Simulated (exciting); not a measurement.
# Electron–core-hole interaction in the Tl L₃ spectrum of TlF

Aim: the Tl L₃ absorption edge of TlF with the electron–hole interaction treated explicitly, and what each term of the kernel does.

Method: X-ray absorption, core-level Bethe-Salpeter equation, exchange and statically screened direct term, Tamm-Dancoff, all-electron LAPW+lo LDA, in exciting sodium.

**1. The structure**

The structure is tetragonal, space group P4/nmm (No. 129). Conventional cell: a = 3.783 Å, b = 3.783 Å, c = 6.123 Å, α = 90.00°, β = 90.00°, γ = 90.00°. Nearest to Tl lie 1 F at 2.43 Å. Nearest to F lie 1 Tl at 2.43 Å. Farther neighbours and most contacts between anions are not listed.

Structure file:

```xyz
4
Lattice="3.7828 0.0000 0.0000 0.0000 3.7828 0.0000 0.0000 0.0000 6.1231" Properties=species:S:1:pos:R:3 pbc="T T T"
Tl    0.0000    1.8914    4.5685
Tl    1.8914    0.0000    1.5547
F     0.0000    1.8914    0.8732
F     1.8914    0.0000    5.2500
```

Differences between curves are given as r.m.s. difference over r.m.s. height.

**2. Ground state**

The species files are the program's own, with muffin-tin radii set in the input.

Input file input.xml:

```
<input>
  <title>TlF</title>
  <structure speciespath="." autormt="false" epslat="1.0e-5">
    <crystal>
      <basevect>7.1485126747 0.0000000000 0.0000000000</basevect>
      <basevect>0.0000000000 7.1485126747 0.0000000000</basevect>
      <basevect>0.0000000000 0.0000000000 11.5710198261</basevect>
    </crystal>
    <species speciesfile="Tl.xml" rmt="2.240">
      <atom coord="0.0000000000 0.5000000000 0.7461000000"/>
      <atom coord="0.5000000000 0.0000000000 0.2539000000"/>
    </species>
    <species speciesfile="F.xml" rmt="2.210">
      <atom coord="0.0000000000 0.5000000000 0.1426000000"/>
      <atom coord="0.5000000000 0.0000000000 0.8574000000"/>
    </species>
  </structure>
  <groundstate do="fromscratch" xctype="LDA_PW" ngridk="4 4 3" rgkmax="7" gmaxvr="14" nempty="8" swidth="0.001" maxscl="100" epsengy="1e-5"/>
</input>
```

Command:

```console
$ OMP_NUM_THREADS=1 mpirun -n 2 exciting
```

Log:

```text
EXCITING SODIUM started
********************************************************************************
* Ground-state run starting from atomic densities                              *
********************************************************************************
+ Starting initialization                                                      +
 Lattice vectors (cartesian) :
      7.1485126747      0.0000000000      0.0000000000
      0.0000000000      7.1485126747      0.0000000000
      0.0000000000      0.0000000000     11.5710198261
 Reciprocal lattice vectors (cartesian) :
      0.8789500128      0.0000000000      0.0000000000
      0.0000000000      0.8789500128      0.0000000000
      0.0000000000      0.0000000000      0.5430105040
 Unit cell volume                           :     591.2933855078
 Brillouin zone volume                      :       0.4195044618
 Species :    1 (Tl)
     parameters loaded from                 :    Tl.xml
     name                                   :    thallium
     nuclear charge                         :     -81.00000000
     electronic charge                      :      81.00000000
     atomic mass                            :  372567.96410000
     muffin-tin radius                      :       2.24000000
     # of radial points in muffin-tin       :     600
     atomic positions (lattice) :
       1 :   0.00000000  0.00000000  0.00000000
       2 :   0.50000000  0.50000000  0.50780000
 Species :    2 (F)
     parameters loaded from                 :    F.xml
     name                                   :    fluorine
     nuclear charge                         :      -9.00000000
     electronic charge                      :       9.00000000
     atomic mass                            :   34631.97043000
     muffin-tin radius                      :       2.21000000
     # of radial points in muffin-tin       :     250
     atomic positions (lattice) :
       1 :   0.00000000  0.00000000  0.39650000
       2 :   0.50000000  0.50000000  0.11130000
 Total number of atoms per unit cell        :       4
 Spin treatment                             :    spin-unpolarised
 Number of Bravais lattice symmetries       :      16
 Number of crystal symmetries               :      16
 k-point grid                               :       4    4    3
 Total number of k-points                   :      12
 k-point set is reduced with crystal symmetries
 R^MT_min * |G+k|_max (rgkmax)              :       7.00000000
 Species with R^MT_min                      :       2 (F)
 Maximum |G+k| for APW functions            :       3.16742081
 Maximum |G| for potential and density      :      14.00000000
 G-vector grid sizes                        :      32    32    54
 Total number of G-vectors                  :   27395
 Maximum angular momentum used for
     APW functions                          :       8
     computing H and O matrix elements      :       8
     potential and density                  :       8
     inner part of muffin-tin               :       2
 Total nuclear charge                       :    -180.00000000
 Total electronic charge                    :     180.00000000
 Total core charge                          :     128.00000000
 Total valence charge                       :      52.00000000
 Number of empty states                     :       8
 Total number of valence states             :      35
 Maximum Hamiltonian size                   :     376
 Maximum number of plane-waves              :     332
 Total number of local-orbitals             :      44
 Exchange-correlation type                  :       3
     Perdew-Wang, Phys. Rev. B 45, 13244 (1992)
 Smearing scheme                            :    Gaussian
 Smearing width                             :       0.00100000
 Using multisecant Broyden potential mixing
+ Ending initialization                                                        +
********************************************************************************
* Groundstate module started                                                   *
********************************************************************************
 Output level for this task is set to normal
+ Self-consistent loop started                                                 +
 Density and potential initialised from atomic data
+ SCF iteration number :    1                                                  +
 Total energy                               :    -40735.20563654
 _______________________________________________________________
 Fermi energy                               :         0.09653040
 Kinetic energy                             :     47204.21297253
 Coulomb energy                             :    -87177.74283275
 Exchange energy                            :      -743.33957644
 Correlation energy                         :       -18.33619987
 DOS at Fermi energy (states/Ha/cell)       :         0.00000000
 Electron charges :
     core                                   :       128.00000000
     core leakage                           :         0.00207347
     valence                                :        52.00000000
     interstitial                           :         4.89474514
     charge in muffin-tin spheres :
                  atom     1    Tl          :        78.02923934
                  atom     2    Tl          :        78.02923934
                  atom     3     F          :         9.52338809
                  atom     4     F          :         9.52338809
     total charge in muffin-tins            :       175.10525486
     total charge                           :       180.00000000
 Estimated fundamental gap                  :         0.13643594
        valence-band maximum at    4      0.2500  0.2500  0.0000
     conduction-band minimum at    9      0.5000  0.0000  0.3333
[... further iterations ...]
| Convergence targets achieved. Performing final SCF iteration                 +
 Total energy                               :    -40753.85906382
 _______________________________________________________________
 Fermi energy                               :         0.08901246
 Kinetic energy                             :     47187.96835146
 Coulomb energy                             :    -87180.51659857
 Exchange energy                            :      -742.99271313
 Correlation energy                         :       -18.31810359
 DOS at Fermi energy (states/Ha/cell)       :         0.00000000
 Electron charges :
     core                                   :       128.00000000
     core leakage                           :         0.00203840
     valence                                :        52.00000000
     interstitial                           :         5.28538730
     charge in muffin-tin spheres :
                  atom     1    Tl          :        78.13701729
                  atom     2    Tl          :        78.13701729
                  atom     3     F          :         9.22028906
                  atom     4     F          :         9.22028906
     total charge in muffin-tins            :       174.71461270
     total charge                           :       180.00000000
 Estimated fundamental gap                  :         0.11886933
        valence-band maximum at    4      0.2500  0.2500  0.0000
     conduction-band minimum at    9      0.5000  0.0000  0.3333
+ Self-consistent loop stopped                                                 +
 STATE.OUT is written
********************************************************************************
* Groundstate module stopped                                                   *
********************************************************************************
 Total time spent (seconds)                 :        35.82
| EXCITING SODIUM stopped                                                      =
```

Wall time 38 s (2 MPI ranks of Arm Neoverse V1, shared host).

The mesh shows a gap of 3.23 eV. Core levels (Dirac, from the valence top):

| atom | level | energy (eV) |
| --- | --- | --- |
| Tl | 3s1/2 | -3620.5 |
| Tl | 3p1/2 | -3346.6 |
| Tl | 3p3/2 | -2887.8 |
| Tl | 3d3/2 | -2435.1 |
| Tl | 3d5/2 | -2337.1 |
| Tl | 4s1/2 | -802.2 |
| Tl | 4p1/2 | -684.3 |
| Tl | 4p3/2 | -572.5 |
| Tl | 4d3/2 | -379.9 |
| Tl | 4d5/2 | -359.0 |
| Tl | 4f5/2 | -110.1 |
| Tl | 4f7/2 | -105.5 |
| Tl | 5s1/2 | -124.2 |

**3. A richer basis for the empty states**

Each species file gets more local orbitals, built from u and its energy derivative at 0.15 Ha and u at 0.9 Ha.

input.xml is that of step 2.

Input file SPECIES.xml, added lines:

```
<lo l="L">  <!-- L = 0, 1, 2, and 3 from Cs on -->
  <wf matchingOrder="0" trialEnergy="0.1500" searchE="false"/>
  <wf matchingOrder="1" trialEnergy="0.1500" searchE="false"/>
  <wf matchingOrder="0" trialEnergy="0.9000" searchE="false"/>
</lo>
```

Command:

```console
$ OMP_NUM_THREADS=1 mpirun -n 2 exciting
```

Log:

```text
EXCITING SODIUM started
********************************************************************************
* Ground-state run starting from atomic densities                              *
********************************************************************************
+ Starting initialization                                                      +
[... lattice and species ...]
 Spin treatment                             :    spin-unpolarised
 Number of Bravais lattice symmetries       :      16
[...]
valence-band maximum at    4      0.2500  0.2500  0.0000
     conduction-band minimum at    9      0.5000  0.0000  0.3333
+ Self-consistent loop stopped                                                 +
 STATE.OUT is written
********************************************************************************
* Groundstate module stopped                                                   *
********************************************************************************
 Total time spent (seconds)                 :        43.09
| EXCITING SODIUM stopped                                                      =
[key lines of the parts left out:]
Total energy                               :    -40753.85995562
Fermi energy                               :         0.08930504
```

It took 45 s on 2 MPI ranks.

Against the first ground state the total energy moves by -6 meV an atom and the gap by -0.01 eV.

(Part 1 of 3 ends here.)

[Banner, clock and machine lines of the logs are left out without a mark of their own.]

[Logs are printed without paths, hosts, clocks, repeated set-up lines and the standing remarks that a program may print on its own settings, such as how far it seeks lower states.]

[Hosts, paths, dates, database ids (printed as entryN), source tags and the programs' standing remarks are cut or masked in the printed files.]
